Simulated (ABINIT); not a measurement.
# KI (Pm-3m): a self-consistent loop beyond G0W0, cycle by cycle

Wanted: G0W0 and self-consistent gaps of KI (Pm-3m), with the cost of the cycles.

Calculated with ABINIT 10.8.3; LDA and many-body steps on it, plane waves.

## Step 1: The starting structure

It takes space group Pm-3m (No. 221, cubic). Conventional cell: a = 4.291 Å, b = 4.291 Å, c = 4.291 Å, α = 90.00°, β = 90.00°, γ = 90.00°. Nearest to K lie 8 I at 3.72 Å. Nearest to I lie 8 K at 3.72 Å. Farther neighbours and most contacts between anions are not listed.

The cell and positions are those that the Materials Project relaxed with its own functionals (PBE, PBE+U or r2SCAN), kept fixed. This is not the form that KI usually takes at ambient conditions. Spin-orbit coupling is left out unless a step names it.

## Step 2: Empty states on the mesh, 2×2×2 mesh, 66 bands

This step: ABINIT 10.8.3; DFT, LDA, plane waves, norm-conserving pseudopotentials.

The sums over transitions need many empty states on a uniform mesh; this step solves for them.

Contents of run.abi:

```
acell 3*1.0 Angstrom
rprim 
  4.291196660000 0.000000000000 0.000000000000
  0.000000000000 4.291196660000 0.000000000000
  0.000000000000 0.000000000000 4.291196660000
ntypat 2
znucl 19 53
natom 2
typat 1 2
xred 
  0.000000000000 0.000000000000 0.000000000000
  0.500000000000 0.500000000000 0.500000000000
pp_dirpath "pseudos"
pseudos "K.upf, I.upf"
ecut 32
ngkpt 2 2 2
nshiftk 1
shiftk 0 0 0
kptopt 1
chksymbreak 0
iscf -2
irdden 1
istwfk *1
nband 66
nbdbuf 6
tolwfr 1e-09
nstep 60
prtvol 0
indata_prefix "in"
outdata_prefix "out"
tmpdata_prefix "tmp"
```

On the command line:

```
> OMP_NUM_THREADS=1 mpirun -n 4 abinit run.abi > log
```

Numbers of over 12 decimals in the logs are rounded to 6 here.

Output:

```text
.Version 10.8.3 of ABINIT. v10.8.2 released Aug 2026.

 Symmetries : space group Pm -3 m (#221); Bravais cP (primitive cubic)
[... echo of the input left out ...]
== DATASET  1 ==================================================================
-   mpi_nproc: 4, omp_nthreads: 1 (-1 if OMP is not activated)

--- !DatasetInfo
iteration_state: {dtset: 1, }
dimensions: {natom: 2, nkpt: 4, mband: 66, nsppol: 1, nspinor: 1, nspden: 1, mpw: 4636, }
cutoff_energies: {ecut:  32.0, pawecutdg:  -1.0, }
[...]
1.34115    1.34115    1.34115    1.37177    1.37177    1.37177    1.38121    1.40604
   1.40604    1.40604    1.43068    1.43068    1.48455    1.48455    1.48455    1.50296
   1.50296    1.51139
 prteigrs : prtvol=0 or 1, do not print more k-points.

== END DATASET(S) ==============================================================
================================================================================

 -outvars: echo values of variables after computation  --------
            nband          66
             nkpt           4
          spgroup         221
 [... the other variables as echoed above ...]

 Calculation completed.
```

The job ended after 14 s (4 MPI ranks of Arm Neoverse N1, shared host; peak memory 0.28 GiB; 58 s of CPU time).

This step gave:

* gap: 2.984 eV
* k of the valence top: 0.5, 0.5, 0
* k of the conduction bottom: 0, 0, 0
* least direct gap: 3.352 eV
* k points computed: 4
* lowest point of the top converged band, above the valence top: 37.62 eV

On this mesh the gap is 2.984 eV.

The density comes from a self-consistent run that is not shown.

## Step 3: Screening, 2×2×2 mesh, 60 bands, screening to 106.1 eV

The RPA dielectric matrix is built and inverted for each q.

This step: RPA screening on LDA, plane waves, norm-conserving pseudopotentials.

Changes to run.abi since step 2:

```diff
@@ -20,10 +20,11 @@
 chksymbreak 0
-iscf -2
-irdden 1
 istwfk *1
-nband 66
-nbdbuf 6
-tolwfr 1e-09
-nstep 60
-prtvol 0
+occopt 1
+irdwfk 1
+optdriver 3
+nband 60
+ecuteps 3.9
+inclvkb 2
+awtr 1
+symchi 1
 indata_prefix "in"
```

Output:

```text
.Version 10.8.3 of ABINIT. v10.8.2 released Aug 2026.

 Symmetries : space group Pm -3 m (#221); Bravais cP (primitive cubic)
[... echo of the input left out ...]
== DATASET  1 ==================================================================
-   mpi_nproc: 4, omp_nthreads: 1 (-1 if OMP is not activated)

--- !DatasetInfo
iteration_state: {dtset: 1, }
dimensions: {natom: 2, nkpt: 4, mband: 60, nsppol: 1, nspinor: 1, nspden: 1, mpw: 4636, }
cutoff_energies: {ecut:  32.0, pawecutdg:  -1.0, }
electrons: {nelect:   1.60000000E+01, charge:   0.00000000E+00, occopt:   1.00000000E+00, tsmear:   1.00000000E-02, }

 SCREENING: Calculation of the susceptibility and dielectric matrices

 Based on a program developped by R.W. Godby, V. Olevano, G. Onida, and L. Reining.
 Incorporated in ABINIT by V. Olevano, G.-M. Rignanese, and M. Torrent.
.Using double precision arithmetic ; gwpc =  8

[... cell and pseudopotentials left out ...]
--------------------------------------------------------------------------------

 ==== K-mesh for the wavefunctions ====
 Number of points in the irreducible wedge :     4
[... list of points left out ...]
 Together with 48 symmetry operations and time-reversal symmetry
 yields     8 points in the full Brillouin Zone.

 ==== Q-mesh for the screening function ====
 Number of points in the irreducible wedge :     4
[... list of points left out ...]
 Together with 48 symmetry operations and time-reversal symmetry
 yields     8 points in the full Brillouin Zone.

 setmesh: FFT mesh size selected  =    27x   27x   27
          total number of points  =        19683

 vcoul_init : cutoff-mode = AUXILIARY_FUNCTION
 q-points for optical limit:   1
     1)      0.000010    0.000020    0.000030

- screening: taking advantage of time-reversal symmetry
- Maximum band index for partially occupied states nbvw = 8
- Remaining bands to be divided among processors   nbcw = 52
- Number of bands treated by each node ~13

 Number of electrons calculated from density =   16.0000; Expected =   16.0000
 average of density, n =  0.030005
 r_s =    1.9964
 omega_plasma =   16.7090 [eV]

 calculating chi0 at frequencies [eV] :
  1    0.000000E+00    0.000000E+00
  2    0.000000E+00    1.670897E+01

--------------------------------------------------------------------------------
  q-point number  1        q = ( 0.000000, 0.000000, 0.000000) [r.l.u.]
--------------------------------------------------------------------------------
[... chi0 elements left out ...]
 For q-point:  0.000010 0.000020 0.000030
  dielectric constant =   4.7998
  dielectric constant without local fields =   5.7471

  Average fulfillment of the sum rule on Im[epsilon] for q-point    1 :     67.30  [%]
[... wings left out ...]
  q-point number  2        q = ( 0.500000, 0.000000, 0.000000) [r.l.u.]
--------------------------------------------------------------------------------
[... chi0 elements left out ...]
  Average fulfillment of the sum rule on Im[epsilon] for q-point    2 :     76.79  [%]

 [... 2 further q-points ...]
```

Elapsed: 5.9 s, on 4 MPI ranks; peak memory 0.36 GiB.

This step gave:

| Item | Value |
| --- | --- |
| ε∞ with local fields, on this mesh, along the program's q direction | 4.800 |
| the same without local fields | 5.747 |
| plasma frequency | 16.71 eV |
| plane waves in the screening matrix | 179 |

Local fields lower ε∞ by 16 %. On a Γ-centred mesh this coarse the value itself is usually too large, while a short band sum pulls it down.

## Step 4: G0W0

The self-energy is evaluated for the states that the input lists, and the levels follow from it, in one-shot runs by the linearised quasiparticle equation.

This step: G0W0 on LDA, plane waves, norm-conserving pseudopotentials.

Changes to run.abi since step 3:

```diff
@@ -23,8 +23,17 @@
 irdwfk 1
-optdriver 3
+optdriver 4
 nband 60
+gwcalctyp 0
+ecutsigx 32
+symsigma 1
+nkptgw 2
+kptgw 
+  0.5000000000 0.5000000000 0.0000000000
+  0.0000000000 0.0000000000 0.0000000000
+bdgw 
+  6 10
+  6 11
 ecuteps 3.9
-inclvkb 2
-awtr 1
-symchi 1
+irdscr 1
+ppmodel 1
 indata_prefix "in"
```

Output:

```text
.Version 10.8.3 of ABINIT. v10.8.2 released Aug 2026.

 Symmetries : space group Pm -3 m (#221); Bravais cP (primitive cubic)
[... echo of the input left out ...]
== DATASET  1 ==================================================================
-   mpi_nproc: 4, omp_nthreads: 1 (-1 if OMP is not activated)

--- !DatasetInfo
iteration_state: {dtset: 1, }
dimensions: {natom: 2, nkpt: 4, mband: 60, nsppol: 1, nspinor: 1, nspden: 1, mpw: 4636, }
cutoff_energies: {ecut:  32.0, pawecutdg:  -1.0, }
electrons: {nelect:   1.60000000E+01, charge:   0.00000000E+00, occopt:   1.00000000E+00, tsmear:   1.00000000E-02, }

 SIGMA: Calculation of the GW corrections

 Based on a program developped by R.W. Godby, V. Olevano, G. Onida, and L. Reining.
 Incorporated in ABINIT by V. Olevano, G.-M. Rignanese, and M. Torrent.
.Using double precision arithmetic ; gwpc =  8

[... cell and pseudopotentials left out ...]
--------------------------------------------------------------------------------

 ==== K-mesh for the wavefunctions ====
 Number of points in the irreducible wedge :     4
[... list of points left out ...]
 Together with 48 symmetry operations and time-reversal symmetry
 yields     8 points in the full Brillouin Zone.

 ==== Q-mesh for screening function ====
 Number of points in the irreducible wedge :     4
[... list of points left out ...]
 Together with 48 symmetry operations and time-reversal symmetry
 yields     8 points in the full Brillouin Zone.

 vcoul_init : cutoff-mode = AUXILIARY_FUNCTION
 q-points for optical limit:   1
     1)      0.000010    0.000020    0.000030
 setmesh: FFT mesh size selected  =    45x   45x   45
          total number of points  =        91125

 Number of electrons calculated from density =   16.0000; Expected =   16.0000
 average of density, n =  0.030005
 r_s =    1.9964
 omega_plasma =   16.7090 [eV]

 === KS Band Gaps ===
  >>>> For spin  1
   Minimum direct gap =   3.3522 [eV], located at k-point      :   0.0000  0.0000  0.0000
   Fundamental gap    =   2.9838 [eV], Top of valence bands at :   0.5000  0.5000  0.0000
                                       Bottom of conduction at :   0.0000  0.0000  0.0000
 SIGMA fundamental parameters:
 PLASMON POLE MODEL  1
 number of plane-waves for SigmaX                 4625
 number of plane-waves for SigmaC and W            179
 number of plane-waves for wavefunctions          4625
 number of bands                                    60
 number of independent spin polarizations            1
 number of spinorial components                      1
 number of k-points in IBZ                           4
 number of q-points in IBZ                           4
 number of symmetry operations                      48
 number of k-points in BZ                            8
 number of q-points in BZ                            8
 number of frequencies for dSigma/dE                 9
 frequency step for dSigma/dE [eV]                0.25
 number of omega for Sigma on real axis              0
 max omega for Sigma on real axis  [eV]           0.00
 zcut for avoiding poles [eV]                     0.10

 EPSILON^-1 parameters (SCR file):
 dimension of the eps^-1 matrix on file            179
 dimension of the eps^-1 matrix used               179
 number of plane-waves for wavefunctions          4625
 number of bands                                    60
 number of q-points in IBZ                           4
 number of frequencies                               2
 number of real frequencies                          1
 number of imag frequencies                          1

 matrix elements of self-energy operator (all in [eV])

 Perturbative Calculation

--- !SelfEnergy_ee
iteration_state: {dtset: 1, }
kpoint     : [   0.500,    0.500,    0.000, ]
spin       : 1
KS_gap     :    3.663
QP_gap     :    5.498
Delta_QP_KS:    1.836
data: !SigmaeeData |
     Band     E0 <VxcDFT>   SigX SigC(E0)      Z dSigC/dE  Sig(E)    E-E0       E
        6  -0.429 -10.326 -13.514   1.982   0.809  -0.237 -11.301  -0.975  -1.404
        7  -0.429 -10.326 -13.514   1.982   0.809  -0.237 -11.301  -0.975  -1.404
        8   1.313 -11.349 -14.380   2.032   0.803  -0.245 -12.151  -0.803   0.510
        9   4.976  -7.412  -3.047  -3.124   0.832  -0.201  -6.379   1.033   6.009
       10   6.804  -8.569  -3.617  -3.192   0.829  -0.206  -7.109   1.460   8.264

--- !SelfEnergy_ee
iteration_state: {dtset: 1, }
kpoint     : [   0.000,    0.000,    0.000, ]
spin       : 1
KS_gap     :    3.352
QP_gap     :    5.262
Delta_QP_KS:    1.909
data: !SigmaeeData |
     Band     E0 <VxcDFT>   SigX SigC(E0)      Z dSigC/dE  Sig(E)    E-E0       E
        6   0.944 -11.106 -14.169   2.013   0.803  -0.246 -11.949  -0.843   0.101
        7   0.944 -11.106 -14.169   2.013   0.803  -0.246 -11.949  -0.843   0.101
        8   0.944 -11.106 -14.169   2.013   0.803  -0.246 -11.949  -0.843   0.101
        9   4.297  -7.545  -3.043  -3.221   0.833  -0.201  -6.479   1.066   5.363
       10   5.876  -7.801  -3.166  -3.139   0.832  -0.203  -6.558   1.244   7.119
       11   5.876  -7.801  -3.166  -3.139   0.832  -0.203  -6.558   1.244   7.119

== END DATASET(S) ==============================================================
================================================================================

 -outvars: echo values of variables after computation  --------
           etotal      0.0000000000E+00
            nband          60
             nkpt           4
          spgroup         221
 [... the other variables as echoed above ...]

 Calculation completed.
```

The job ended after 6.5 s (4 MPI ranks; peak memory 0.55 GiB; 26 s of CPU time).

This step gave:

- G0W0 gap on the points computed: 4.853 eV
- starting gap on the mesh: 2.984 eV
- k of the valence top: 0.5, 0.5, 0
- k of the conduction bottom: 0, 0, 0
- Z at the valence top: 0.803
- Z at the conduction bottom: 0.833
- least direct G0W0 gap on the computed points: 5.262 eV

The gap on the mesh goes from 2.98 eV to 4.85 eV, a correction of +1.87 eV.

## Step 5: evGW0, cycle 1

This step: evGW0 on LDA, plane waves, norm-conserving pseudopotentials.

Changes to run.abi since step 4:

```diff
@@ -25,12 +25,16 @@
 nband 60
-gwcalctyp 0
+gwcalctyp 10
 ecutsigx 32
 symsigma 1
-nkptgw 2
+nkptgw 4
 kptgw 
+  0.0000000000 0.0000000000 0.0000000000
+  0.5000000000 0.0000000000 0.0000000000
   0.5000000000 0.5000000000 0.0000000000
-  0.0000000000 0.0000000000 0.0000000000
+  0.5000000000 0.5000000000 0.5000000000
 bdgw 
-  6 10
-  6 11
+  1 14
+  1 14
+  1 14
+  1 14
 ecuteps 3.9
```

Output:

```text
.Version 10.8.3 of ABINIT. v10.8.2 released Aug 2026.

 Symmetries : space group Pm -3 m (#221); Bravais cP (primitive cubic)
[... echo of the input left out ...]
== DATASET  1 ==================================================================
-   mpi_nproc: 4, omp_nthreads: 1 (-1 if OMP is not activated)

--- !DatasetInfo
iteration_state: {dtset: 1, }
dimensions: {natom: 2, nkpt: 4, mband: 60, nsppol: 1, nspinor: 1, nspden: 1, mpw: 4636, }
cutoff_energies: {ecut:  32.0, pawecutdg:  -1.0, }
electrons: {nelect:   1.60000000E+01, charge:   0.00000000E+00, occopt:   1.00000000E+00, tsmear:   1.00000000E-02, }

 SIGMA: Calculation of the GW corrections

 Based on a program developped by R.W. Godby, V. Olevano, G. Onida, and L. Reining.
 Incorporated in ABINIT by V. Olevano, G.-M. Rignanese, and M. Torrent.
.Using double precision arithmetic ; gwpc =  8

[... cell and pseudopotentials left out ...]
--------------------------------------------------------------------------------

 ==== K-mesh for the wavefunctions ====
 Number of points in the irreducible wedge :     4
[... list of points left out ...]
 Together with 48 symmetry operations and time-reversal symmetry
 yields     8 points in the full Brillouin Zone.

 ==== Q-mesh for screening function ====
 Number of points in the irreducible wedge :     4
[... list of points left out ...]
 Together with 48 symmetry operations and time-reversal symmetry
 yields     8 points in the full Brillouin Zone.

 vcoul_init : cutoff-mode = AUXILIARY_FUNCTION
 q-points for optical limit:   1
     1)      0.000010    0.000020    0.000030
 setmesh: FFT mesh size selected  =    45x   45x   45
          total number of points  =        91125

 Number of electrons calculated from density =   16.0000; Expected =   16.0000
[...]
kpoint     : [   0.500,    0.500,    0.000, ]
spin       : 1
KS_gap     :    3.663
QP_gap     :    5.498
Delta_QP_KS:    1.836
data: !SigmaeeData |
     Band     E_DFT   <VxcDFT>   E(N-1)  <Hhartree>   SigX  SigC[E(N-1)]    Z     dSigC/dE  Sig[E(N)]  DeltaE  E(N)_pert E(N)_diago
[...]
--- !SelfEnergy_ee
iteration_state: {dtset: 1, }
kpoint     : [   0.500,    0.500,    0.500, ]
spin       : 1
KS_gap     :    7.112
QP_gap     :    9.019
Delta_QP_KS:    1.907
data: !SigmaeeData |
     Band     E_DFT   <VxcDFT>   E(N-1)  <Hhartree>   SigX  SigC[E(N-1)]    Z     dSigC/dE  Sig[E(N)]  DeltaE  E(N)_pert E(N)_diago
[...]
13     9.950   -12.058     9.950    22.008    -5.715    -3.421     0.810    -0.234    -9.690     2.368    12.317    12.871
       14     9.950   -12.058     9.950    22.008    -5.715    -3.421     0.810    -0.234    -9.690     2.368    12.317    12.871

 New Fermi energy :        1.082367E-01 Ha ,    2.945271E+00 eV
 New Exchange energy :    -6.036873E+00 Ha ,   -1.642717E+02 eV

 === QP Band Gaps ===
  >>>> For spin  1
   Minimum direct gap =   5.6829 [eV], located at k-point      :   0.0000  0.0000  0.0000
   Fundamental gap    =   5.2635 [eV], Top of valence bands at :   0.5000  0.5000  0.0000
                                       Bottom of conduction at :   0.0000  0.0000  0.0000

 writing QP data on file : out_QPS

 Convergence of QP corrections
 >>>>> For spin  1 <<<<<
.  kptgw no:  1; Maximum DeltaE = (  -2.419  -0.002) for band index:  3
.  kptgw no:  2; Maximum DeltaE = (   2.421   0.000) for band index: 14
.  kptgw no:  3; Maximum DeltaE = (  -2.458  -0.002) for band index:  3
.  kptgw no:  4; Maximum DeltaE = (  -2.409  -0.002) for band index:  2

== END DATASET(S) ==============================================================
================================================================================

 -outvars: echo values of variables after computation  --------
           etotal      0.0000000000E+00
            nband          60
             nkpt           4
          spgroup         221
 [... the other variables as echoed above ...]

 Calculation completed.
```

Run time: 19 s. Hardware: 4 MPI ranks; peak memory 0.7 GiB; 75 s of CPU time.

This step gave:

```yaml
quasiparticle_gap_on_the_mesh: 5.263 eV
gap_of_the_density_functional_on_the_mesh: 2.984 eV
k_of_the_valence_top: 0.5, 0.5, 0
k_of_the_conduction_bottom: 0, 0, 0
z_at_the_valence_top: 0.803
z_at_the_conduction_bottom: 0.833
least_direct_quasiparticle_gap_on_the_computed_points: 5.683 eV
```

Against G0W0 in ABINIT (2×2×2 mesh, 60 bands, screening to 106.1 eV, Godby-Needs plasmon pole), the gap moves by +0.410 eV. This first cycle still uses the starting levels; it takes the full correction, at all points of the mesh, and its linearised value is 4.853 eV.

## Step 6: evGW0, cycle 2

The corrected levels of the last cycle go back in.

Changes to run.abi since step 5:

```diff
@@ -42,2 +42,3 @@
 ppmodel 1
+irdqps 1
 indata_prefix "in"
```

Output:

```text
.Version 10.8.3 of ABINIT. v10.8.2 released Aug 2026.

 Symmetries : space group Pm -3 m (#221); Bravais cP (primitive cubic)
[... echo of the input left out ...]
== DATASET  1 ==================================================================
-   mpi_nproc: 4, omp_nthreads: 1 (-1 if OMP is not activated)

--- !DatasetInfo
iteration_state: {dtset: 1, }
dimensions: {natom: 2, nkpt: 4, mband: 60, nsppol: 1, nspinor: 1, nspden: 1, mpw: 4636, }
cutoff_energies: {ecut:  32.0, pawecutdg:  -1.0, }
[...]
.  kptgw no:  2; Maximum DeltaE = (  -8.198  -0.072) for band index:  1
.  kptgw no:  3; Maximum DeltaE = (  -7.619  -0.084) for band index:  1
.  kptgw no:  4; Maximum DeltaE = (  -8.103  -0.050) for band index:  1

== END DATASET(S) ==============================================================
================================================================================

 -outvars: echo values of variables after computation  --------
           etotal      0.0000000000E+00
            nband          60
             nkpt           4
          spgroup         221
 [... the other variables as echoed above ...]

 Calculation completed.
```

Wall time 19 s (4 MPI ranks); peak memory 0.7 GiB.

Numbers from this step:

```
quasiparticle gap on the mesh                         : 5.144 eV
gap of the density functional on the mesh             : 2.984 eV
k of the valence top                                  : 0.5, 0.5, 0
k of the conduction bottom                            : 0, 0, 0
least direct quasiparticle gap on the computed points : 5.557 eV
```

Against the cycle before, the gap moves by −0.119 eV.

(Continued in part 2 of 3.)

[Paths, hosts, dates, memory and timing lines, banners, echoed tables and standing remarks are left out of the program output.]

[Logs are printed without paths, hosts, clocks, repeated set-up lines and the standing remarks that a program may print on its own settings, such as how far it seeks lower states.]

[Runs of the session that timed out or met a known fault of the program may be left out.]

[Hosts, paths, dates, database ids (printed as entryN), source tags and the programs' standing remarks are cut or masked in the printed files.]

[G0W0 gaps are taken among the corrected bands and points alone; a level outside them can change the order at an edge.]

[Where the unnamed code stands beside ABINIT at settings called matched, ABINIT's density can come from a denser mesh and the files from another edition; pairs whose starting gaps differed by over 0.03 eV were left out, so agreement reads better than it is.]
